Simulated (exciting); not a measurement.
# Electron–core-hole interaction in the S K spectrum of GaS

Wanted: the near-edge spectrum and the bound core excitons at the S K edge of GaS.

Main program and level: exciting sodium; X-ray absorption, core-level Bethe-Salpeter equation, exchange and statically screened direct term, Tamm-Dancoff, all-electron LAPW+lo LDA.

Most raw output is cut from this account.

**1. Set-up**

The structure is trigonal, space group R-3m (No. 166). The conventional cell has a = 3.604 Å, b = 3.604 Å, c = 23.968 Å, α = 90.00°, β = 90.00°, γ = 120.00°. Ga has 3 S at 2.34 Å and 1 Ga at 2.44 Å nearest. S has 3 Ga at 2.34 Å nearest. Farther neighbours and most contacts between anions are not listed.

Coordinates:

```
Ga S
1.0
     1.80182    1.04028    7.98931
    -1.80182    1.04028    7.98931
     0.00000   -2.08057    7.98931
Ga S
2 2
Direct
  0.05082 0.05082 0.05082
  0.94918 0.94918 0.94918
  0.76195 0.76195 0.76195
  0.23805 0.23805 0.23805
```

Differences between curves are given as r.m.s. difference over r.m.s. height.

**2. The self-consistent potential**

The species files are the program's own, with muffin-tin radii set in the input.

Contents of input.xml:

```
<input>
  <title>GaS</title>
  <structure speciespath="." autormt="false" epslat="1.0e-5">
    <crystal>
      <basevect>3.4049545395 1.9658514199 15.0975993018</basevect>
      <basevect>-3.4049545395 1.9658514199 15.0975993018</basevect>
      <basevect>0.0000000000 -3.9317028399 15.0975993018</basevect>
    </crystal>
    <species speciesfile="Ga.xml" rmt="2.233">
      <atom coord="0.0508241900 0.0508241900 0.0508241900"/>
      <atom coord="0.9491758100 0.9491758100 0.9491758100"/>
    </species>
    <species speciesfile="S.xml" rmt="2.052">
      <atom coord="0.7619481300 0.7619481300 0.7619481300"/>
      <atom coord="0.2380518700 0.2380518700 0.2380518700"/>
    </species>
  </structure>
  <groundstate do="fromscratch" xctype="LDA_PW" ngridk="3 3 3" rgkmax="7" gmaxvr="14" nempty="8" swidth="0.001" maxscl="100" epsengy="1e-5"/>
</input>
```

Started as:

```sh
> OMP_NUM_THREADS=1 mpirun -n 4 exciting
```

Run time: 27 s. Hardware: 4 MPI ranks of Arm Neoverse V2, shared host.

The mesh shows a gap of 1.94 eV. Core levels (Dirac, from the valence top):

| atom | level | energy (eV) |
| --- | --- | --- |
| Ga | 2s1/2 | -1254.5 |
| Ga | 2p1/2 | -1111.3 |
| Ga | 2p3/2 | -1083.7 |
| Ga | 3s1/2 | -142.4 |
| Ga | 3p1/2 | -96.1 |
| Ga | 3p3/2 | -92.4 |
| S | 1s1/2 | -2390.2 |
| S | 2s1/2 | -204.1 |
| S | 2p1/2 | -150.7 |
| S | 2p3/2 | -149.4 |

**3. A richer basis for the empty states**

Each species file gets more local orbitals, built from u and its energy derivative at 0.15 Ha and u at 0.9 Ha.

input.xml is that of step 2.

Contents of SPECIES.xml, added lines:

```
<lo l="L">  <!-- L = 0, 1, 2 -->
  <wf matchingOrder="0" trialEnergy="0.1500" searchE="false"/>
  <wf matchingOrder="1" trialEnergy="0.1500" searchE="false"/>
  <wf matchingOrder="0" trialEnergy="0.9000" searchE="false"/>
</lo>
```

Started as:

```sh
> OMP_NUM_THREADS=1 mpirun -n 4 exciting
```

It took 30 s on 4 MPI ranks.

Against the first ground state the total energy moves by -6 meV an atom and the gap by 0.00 eV.

**4. Screening, kernels and BSE for S atom 3**

The absorber has 3 Ga at 2.34 Å (pyramidal, site symmetry 3m).

input.xml, as its differences from that of step 3:

```diff
@@ -17,3 +17,20 @@
   </structure>
-  <groundstate do="fromscratch" xctype="LDA_PW" ngridk="3 3 3" rgkmax="7" gmaxvr="14" nempty="8" swidth="0.001" maxscl="100" epsengy="1e-5"/>
+  <groundstate do="skip" xctype="LDA_PW" ngridk="3 3 3" rgkmax="7" gmaxvr="14" nempty="8" swidth="0.001" maxscl="100" epsengy="1e-5"/>
+  <xs xstype="BSE" ngridk="3 3 3" ngridq="3 3 3" vkloff="0.097 0.273 0.493" rgkmax="7" nempty="35" gqmax="3" lmaxapwwf="5" lmaxemat="2" broad="0.01654" tevout="true">
+    <energywindow intv="87.464 89.081" points="439"/>
+    <screening screentype="full" nempty="60"/>
+    <BSE xas="true" xasspecies="2" xasatom="1" xasedge="K" bsetype="singlet" nstlxas="1 31"/>
+    <qpointset>
+      <qpoint>0 0 0</qpoint>
+    </qpointset>
+    <plan>
+      <doonly task="xsgeneigvec"/>
+      <doonly task="writepmatxs"/>
+      <doonly task="scrgeneigvec"/>
+      <doonly task="scrwritepmat"/>
+      <doonly task="screen"/>
+      <doonly task="scrcoulint"/>
+      <doonly task="exccoulint"/>
+    </plan>
+  </xs>
 </input>
```

Contents of input.xml for the last start (plan only):

```
  <plan>
    <doonly task="bse"/>
  </plan>
```

Started as:

```sh
> OMP_NUM_THREADS=1 mpirun -n 4 exciting
> OMP_NUM_THREADS=4 exciting
```

Run time: 12 min. Hardware: 4 MPI ranks.

Wall time by task: xsgeneigvec 5.9 s, writepmatxs 4.8 s, scrgeneigvec 5.2 s, scrwritepmat 3.2 s, screen 3 min, scrcoulint 4.2 min, exccoulint 4.7 min, bse 3.6 s.

The S K spectrum of S atom 3 (energy from the Kohn–Sham onset, core level to the lowest empty state found on the meshes used, 2392.03 eV; the ground-state mesh sets it, and the shifted mesh has its lowest transition 0.35 eV above it; Im ε scaled to the maximum of the singlet run; cut below the end of the band set):

```
E (eV)  isotropic  ε ⊥ c  ε ∥ c
  -5.0       0.02   0.02   0.02
  -4.5       0.02   0.03   0.02
  -4.0       0.03   0.03   0.03
  -3.5       0.04   0.04   0.04
  -3.0       0.06   0.06   0.06
  -2.5       0.09   0.09   0.09
  -2.0       0.17   0.16   0.18
  -1.5       0.40   0.36   0.47
  -1.0       0.86   0.85   0.89
  -0.5       0.96   1.17   0.54
   0.0       0.65   0.77   0.41
   0.5       0.43   0.49   0.29
   1.0       0.30   0.35   0.20
   1.5       0.26   0.31   0.15
   2.0       0.27   0.34   0.13
   2.5       0.25   0.31   0.15
   3.0       0.31   0.35   0.22
   3.5       0.36   0.36   0.38
   4.0       0.37   0.33   0.45
   4.5       0.33   0.29   0.42
   5.0       0.34   0.33   0.36
   5.5       0.35   0.36   0.31
   6.0       0.34   0.36   0.30
   6.5       0.32   0.33   0.31
   7.0       0.28   0.24   0.34
   7.5       0.24   0.20   0.32
   8.0       0.22   0.20   0.26
   8.5       0.20   0.19   0.22
   9.0       0.17   0.17   0.18
   9.5       0.16   0.16   0.16
  10.0       0.15   0.16   0.14
  10.5       0.15   0.16   0.13
  11.0       0.15   0.16   0.13
  11.5       0.16   0.17   0.14
  12.0       0.16   0.18   0.13
  12.5       0.19   0.21   0.15
  13.0       0.20   0.22   0.18
  13.5       0.19   0.19   0.19
  14.0       0.17   0.16   0.20
  14.5       0.17   0.15   0.20
  15.0       0.17   0.15   0.21
  15.5       0.16   0.15   0.19
  16.0       0.15   0.14   0.17
  16.5       0.15   0.15   0.15
  17.0       0.15   0.15   0.14
  17.5       0.14   0.14   0.15
```

Maxima (height): -0.7 eV (1.00), 2.1 eV (0.27), 3.8 eV (0.38), 5.3 eV (0.35), 6.2 eV (0.35) and 12.8 eV (0.21).

The Hamiltonian has 1674 rows. The lowest groups of eigenvalues and the brightest ones, on the scale above (the program counts from the shifted mesh's onset, 0.35 eV higher). Core spinors bring spin-forbidden partners, so dark means forbidden by spin or by symmetry, and the shifted mesh splits states that symmetry would keep together:

```csv
energy (eV),states within 10 meV,relative strength
-1.079,2,1.00
-0.711,2,0.84
-0.536,2,0.82
-0.333,2,0.18
-0.238,2,0.030
-0.161,2,0.11
-0.017,2,0.13
2.039,2,0.15
```

**5. Independent particles**

input.xml, as its differences from that of step 4:

```diff
@@ -21,3 +21,3 @@
     <screening screentype="full" nempty="60"/>
-    <BSE xas="true" xasspecies="2" xasatom="1" xasedge="K" bsetype="singlet" nstlxas="1 31"/>
+    <BSE xas="true" xasspecies="2" xasatom="1" xasedge="K" bsetype="IP" nstlxas="1 31"/>
     <qpointset>
@@ -26,9 +26,3 @@
     <plan>
-      <doonly task="xsgeneigvec"/>
-      <doonly task="writepmatxs"/>
-      <doonly task="scrgeneigvec"/>
-      <doonly task="scrwritepmat"/>
-      <doonly task="screen"/>
-      <doonly task="scrcoulint"/>
-      <doonly task="exccoulint"/>
+      <doonly task="bse"/>
     </plan>
```

Started as:

```sh
> OMP_NUM_THREADS=4 exciting
```

Run time: 1.5 s. Hardware: 4 threads.

Maxima (height): 1.3 eV (0.55), 4.9 eV (0.36), 6.0 eV (0.35), 7.4 eV (0.39) and 8.7 eV (0.31); 3 lower ones aren't listed. Against the singlet run the r.m.s. difference is 71 %. Moving the earlier curve by +2.0 eV leaves 33 %. The highest maximum lies at 1.3 eV (0.55), against -0.7 eV (1.00).

**6. Exchange alone**

input.xml, as its differences from that of step 5:

```diff
@@ -21,3 +21,3 @@
     <screening screentype="full" nempty="60"/>
-    <BSE xas="true" xasspecies="2" xasatom="1" xasedge="K" bsetype="IP" nstlxas="1 31"/>
+    <BSE xas="true" xasspecies="2" xasatom="1" xasedge="K" bsetype="RPA" nstlxas="1 31"/>
     <qpointset>
```

Started as:

```sh
> OMP_NUM_THREADS=4 exciting
```

Wall time 4.5 s (4 threads).

Maxima (height): 1.3 eV (0.55), 4.9 eV (0.36), 6.0 eV (0.35), 7.5 eV (0.39) and 8.7 eV (0.31); 3 lower ones aren't listed. The spectrum is that of the independent-particle run within 1 %.

**7. Broadening**

Changed against the first singlet run: half width (eV) from 0.45 to 1.35.

input.xml, as its differences from that of step 6:

```diff
@@ -18,6 +18,6 @@
   <groundstate do="skip" xctype="LDA_PW" ngridk="3 3 3" rgkmax="7" gmaxvr="14" nempty="8" swidth="0.001" maxscl="100" epsengy="1e-5"/>
-  <xs xstype="BSE" ngridk="3 3 3" ngridq="3 3 3" vkloff="0.097 0.273 0.493" rgkmax="7" nempty="35" gqmax="3" lmaxapwwf="5" lmaxemat="2" broad="0.01654" tevout="true">
+  <xs xstype="BSE" ngridk="3 3 3" ngridq="3 3 3" vkloff="0.097 0.273 0.493" rgkmax="7" nempty="35" gqmax="3" lmaxapwwf="5" lmaxemat="2" broad="0.04961" tevout="true">
     <energywindow intv="87.464 89.081" points="439"/>
     <screening screentype="full" nempty="60"/>
-    <BSE xas="true" xasspecies="2" xasatom="1" xasedge="K" bsetype="RPA" nstlxas="1 31"/>
+    <BSE xas="true" xasspecies="2" xasatom="1" xasedge="K" bsetype="singlet" nstlxas="1 31"/>
     <qpointset>
```

Started as:

```sh
> OMP_NUM_THREADS=4 exciting
```

Run time: 6 s. Hardware: 4 threads.

Against the singlet run the r.m.s. difference is 32 %. The highest maximum lies at -0.5 eV (0.50), against -0.7 eV (1.00). Only the width of each line changes; the area stays. A table step wider than the lines misses their tops.

| E (eV) | first run | this run |
| --- | --- | --- |
| -11.0 | 0.00 | 0.01 |
| -10.0 | 0.01 | 0.02 |
| -9.0 | 0.01 | 0.02 |
| -8.0 | 0.01 | 0.02 |
| -7.0 | 0.01 | 0.03 |
| -6.0 | 0.01 | 0.04 |
| -5.0 | 0.02 | 0.06 |
| -4.0 | 0.03 | 0.09 |
| -3.0 | 0.06 | 0.14 |
| -2.0 | 0.17 | 0.27 |
| -1.0 | 0.86 | 0.47 |
| 0.0 | 0.65 | 0.47 |
| 1.0 | 0.30 | 0.35 |
| 2.0 | 0.27 | 0.30 |
| 3.0 | 0.31 | 0.30 |
| 4.0 | 0.37 | 0.31 |
| 5.0 | 0.34 | 0.31 |
| 6.0 | 0.34 | 0.29 |
| 7.0 | 0.28 | 0.26 |
| 8.0 | 0.22 | 0.22 |
| 9.0 | 0.17 | 0.19 |
| 10.0 | 0.15 | 0.17 |
| 11.0 | 0.15 | 0.16 |
| 12.0 | 0.16 | 0.17 |
| 13.0 | 0.20 | 0.17 |
| 14.0 | 0.17 | 0.17 |
| 15.0 | 0.17 | 0.16 |
| 16.0 | 0.15 | 0.15 |
| 17.0 | 0.15 | 0.14 |

**8. Local-field cutoff**

Changed against the first singlet run: cutoff of the screened term (bohr⁻¹) from 3 to 4.

input.xml, as its differences from that of step 7:

```diff
@@ -18,3 +18,3 @@
   <groundstate do="skip" xctype="LDA_PW" ngridk="3 3 3" rgkmax="7" gmaxvr="14" nempty="8" swidth="0.001" maxscl="100" epsengy="1e-5"/>
-  <xs xstype="BSE" ngridk="3 3 3" ngridq="3 3 3" vkloff="0.097 0.273 0.493" rgkmax="7" nempty="35" gqmax="3" lmaxapwwf="5" lmaxemat="2" broad="0.04961" tevout="true">
+  <xs xstype="BSE" ngridk="3 3 3" ngridq="3 3 3" vkloff="0.097 0.273 0.493" rgkmax="7" nempty="35" gqmax="4" lmaxapwwf="5" lmaxemat="2" broad="0.01654" tevout="true">
     <energywindow intv="87.464 89.081" points="439"/>
@@ -26,3 +26,5 @@
     <plan>
-      <doonly task="bse"/>
+      <doonly task="xsgeneigvec"/>
+      <doonly task="screen"/>
+      <doonly task="scrcoulint"/>
     </plan>
```

Contents of input.xml for the exchange start (cutoff and plan only):

```
  gqmax="3"
  <plan>
    <doonly task="exccoulint"/>
  </plan>
```

Contents of input.xml for the last start (plan only):

```
  <plan>
    <doonly task="bse"/>
  </plan>
```

Started as:

```sh
> OMP_NUM_THREADS=1 mpirun -n 4 exciting
> OMP_NUM_THREADS=1 mpirun -n 4 exciting
> OMP_NUM_THREADS=4 exciting
```

The job ended after 15 min (4 MPI ranks).

Against the singlet run the r.m.s. difference is 2 %. The first bright state moves from -1.08 to -1.04 eV. 

```
E (eV)  first run  this run
  -5.0       0.02      0.02
  -4.0       0.03      0.03
  -3.0       0.06      0.06
  -2.0       0.17      0.16
  -1.0       0.86      0.85
   0.0       0.65      0.65
   1.0       0.30      0.30
   2.0       0.27      0.27
   3.0       0.31      0.30
   4.0       0.37      0.37
   5.0       0.34      0.34
   6.0       0.34      0.34
   7.0       0.28      0.28
   8.0       0.22      0.22
   9.0       0.17      0.17
  10.0       0.15      0.16
  11.0       0.15      0.15
  12.0       0.16      0.16
  13.0       0.20      0.21
  14.0       0.17      0.17
  15.0       0.17      0.17
  16.0       0.15      0.16
  17.0       0.15      0.15
```

**9. Shipped basis**

Changed against the first singlet run: added local orbitals (Ha) from 0.9 to none.

input.xml, as its differences from that of step 8:

```diff
@@ -18,4 +18,4 @@
   <groundstate do="skip" xctype="LDA_PW" ngridk="3 3 3" rgkmax="7" gmaxvr="14" nempty="8" swidth="0.001" maxscl="100" epsengy="1e-5"/>
-  <xs xstype="BSE" ngridk="3 3 3" ngridq="3 3 3" vkloff="0.097 0.273 0.493" rgkmax="7" nempty="35" gqmax="4" lmaxapwwf="5" lmaxemat="2" broad="0.01654" tevout="true">
-    <energywindow intv="87.464 89.081" points="439"/>
+  <xs xstype="BSE" ngridk="3 3 3" ngridq="3 3 3" vkloff="0.097 0.273 0.493" rgkmax="7" nempty="35" gqmax="3" lmaxapwwf="5" lmaxemat="2" broad="0.01654" tevout="true">
+    <energywindow intv="87.468 89.085" points="439"/>
     <screening screentype="full" nempty="60"/>
@@ -27,4 +27,8 @@
       <doonly task="xsgeneigvec"/>
+      <doonly task="writepmatxs"/>
+      <doonly task="scrgeneigvec"/>
+      <doonly task="scrwritepmat"/>
       <doonly task="screen"/>
       <doonly task="scrcoulint"/>
+      <doonly task="exccoulint"/>
     </plan>
```

Contents of input.xml for the last start (plan only):

```
  <plan>
    <doonly task="bse"/>
  </plan>
```

Started as:

```sh
> OMP_NUM_THREADS=1 mpirun -n 4 exciting
> OMP_NUM_THREADS=4 exciting
```

Wall time 11 min (4 MPI ranks).

Against the singlet run the r.m.s. difference is 7 %. The first bright state moves from -1.08 to -0.98 eV. The lowest bare transition of this run lies at 0.46 eV, against 0.35. The linearised basis grows poor far above its energy parameter.

| E (eV) | first run | this run |
| --- | --- | --- |
| -5.0 | 0.02 | 0.02 |
| -4.0 | 0.03 | 0.03 |
| -3.0 | 0.06 | 0.06 |
| -2.0 | 0.17 | 0.15 |
| -1.0 | 0.86 | 0.78 |
| 0.0 | 0.65 | 0.70 |
| 1.0 | 0.30 | 0.31 |
| 2.0 | 0.27 | 0.26 |
| 3.0 | 0.31 | 0.28 |
| 4.0 | 0.37 | 0.37 |
| 5.0 | 0.34 | 0.32 |
| 6.0 | 0.34 | 0.33 |
| 7.0 | 0.28 | 0.27 |
| 8.0 | 0.22 | 0.21 |
| 9.0 | 0.17 | 0.17 |
| 10.0 | 0.15 | 0.15 |
| 11.0 | 0.15 | 0.14 |
| 12.0 | 0.16 | 0.15 |
| 13.0 | 0.20 | 0.19 |
| 14.0 | 0.17 | 0.17 |
| 15.0 | 0.17 | 0.16 |
| 16.0 | 0.15 | 0.14 |
| 17.0 | 0.15 | 0.14 |

**10. The levels of theory side by side**

| level | curve passes 0.15 (eV) | highest maximum (eV) | its height |
| --- | --- | --- | --- |
| IP | 0.1 | 1.3 | 0.55 |
| RPA | 0.1 | 1.3 | 0.55 |
| singlet | -2.1 | -0.7 | 1.00 |

```
E (eV)    IP   RPA  singlet
  -5.0  0.01  0.01     0.02
  -4.0  0.01  0.01     0.03
  -3.0  0.02  0.02     0.06
  -2.0  0.02  0.02     0.17
  -1.0  0.04  0.04     0.86
   0.0  0.14  0.14     0.65
   1.0  0.50  0.50     0.30
   2.0  0.40  0.40     0.27
   3.0  0.26  0.26     0.31
   4.0  0.26  0.26     0.37
   5.0  0.36  0.36     0.34
   6.0  0.35  0.35     0.34
   7.0  0.36  0.36     0.28
   8.0  0.33  0.33     0.22
   9.0  0.31  0.31     0.17
  10.0  0.27  0.27     0.15
  11.0  0.21  0.21     0.15
  12.0  0.18  0.18     0.16
  13.0  0.18  0.18     0.20
  14.0  0.26  0.26     0.17
  15.0  0.23  0.23     0.17
  16.0  0.26  0.26     0.15
  17.0  0.22  0.22     0.15
```

**11. Results**

| Property | Result |
| --- | --- |
| absorber and edge | S K, atom 3 |
| surroundings | 3 Ga at 2.34 Å (pyramidal, site symmetry 3m) |
| first bright state | -1.08 eV from the Kohn–Sham onset, on this mesh |
| highest maximum | -0.7 eV |
| cost of the BSE run | 12 min on 4 MPI ranks of Arm Neoverse V2, shared host; the last task ran on as many threads |

Is a core exciton bound? Yes on this mesh: the first bright state (over 5 % of the brightest) lies at -1.08 eV from the Kohn–Sham onset and at -1.43 eV from the lowest bare transition of its own mesh. Changing the half width (eV) from 0.45 to 1.35 alters the spectrum by 32 % r.m.s. Changing the cutoff of the screened term (bohr⁻¹) from 3 to 4 alters the spectrum by 2 % r.m.s. Changing the added local orbitals (Ha) from 0.9 to none alters the spectrum by 7 % r.m.s. Exchange alone changes the independent-particle spectrum by 0.1 % r.m.s. A mesh of 27 points doesn't converge binding energies, and fine structure above the first lines is partly noise of the mesh. Exchange and the short-range direct term aren't converged in the kernel cutoff. The zero comes from the unshifted 3×3×3 ground-state mesh; it is exact only where the band minimum lies on that mesh. The Kohn–Sham onset, 2392 eV, is no photon energy (tabulated edge of the element: 2472 eV): the scale needs a rigid shift. No quasiparticle correction widens the gap or stretches the bands. Vibrations and energy-dependent lifetimes are left out. The structure is a Materials Project entry, computed there, and may be a hypothetical form.

[Logs are printed without paths, hosts, clocks, repeated set-up lines and the standing remarks that a program may print on its own settings, such as how far it seeks lower states.]

[Hosts, paths, dates, database ids (printed as entryN), source tags and the programs' standing remarks are cut or masked in the printed files.]
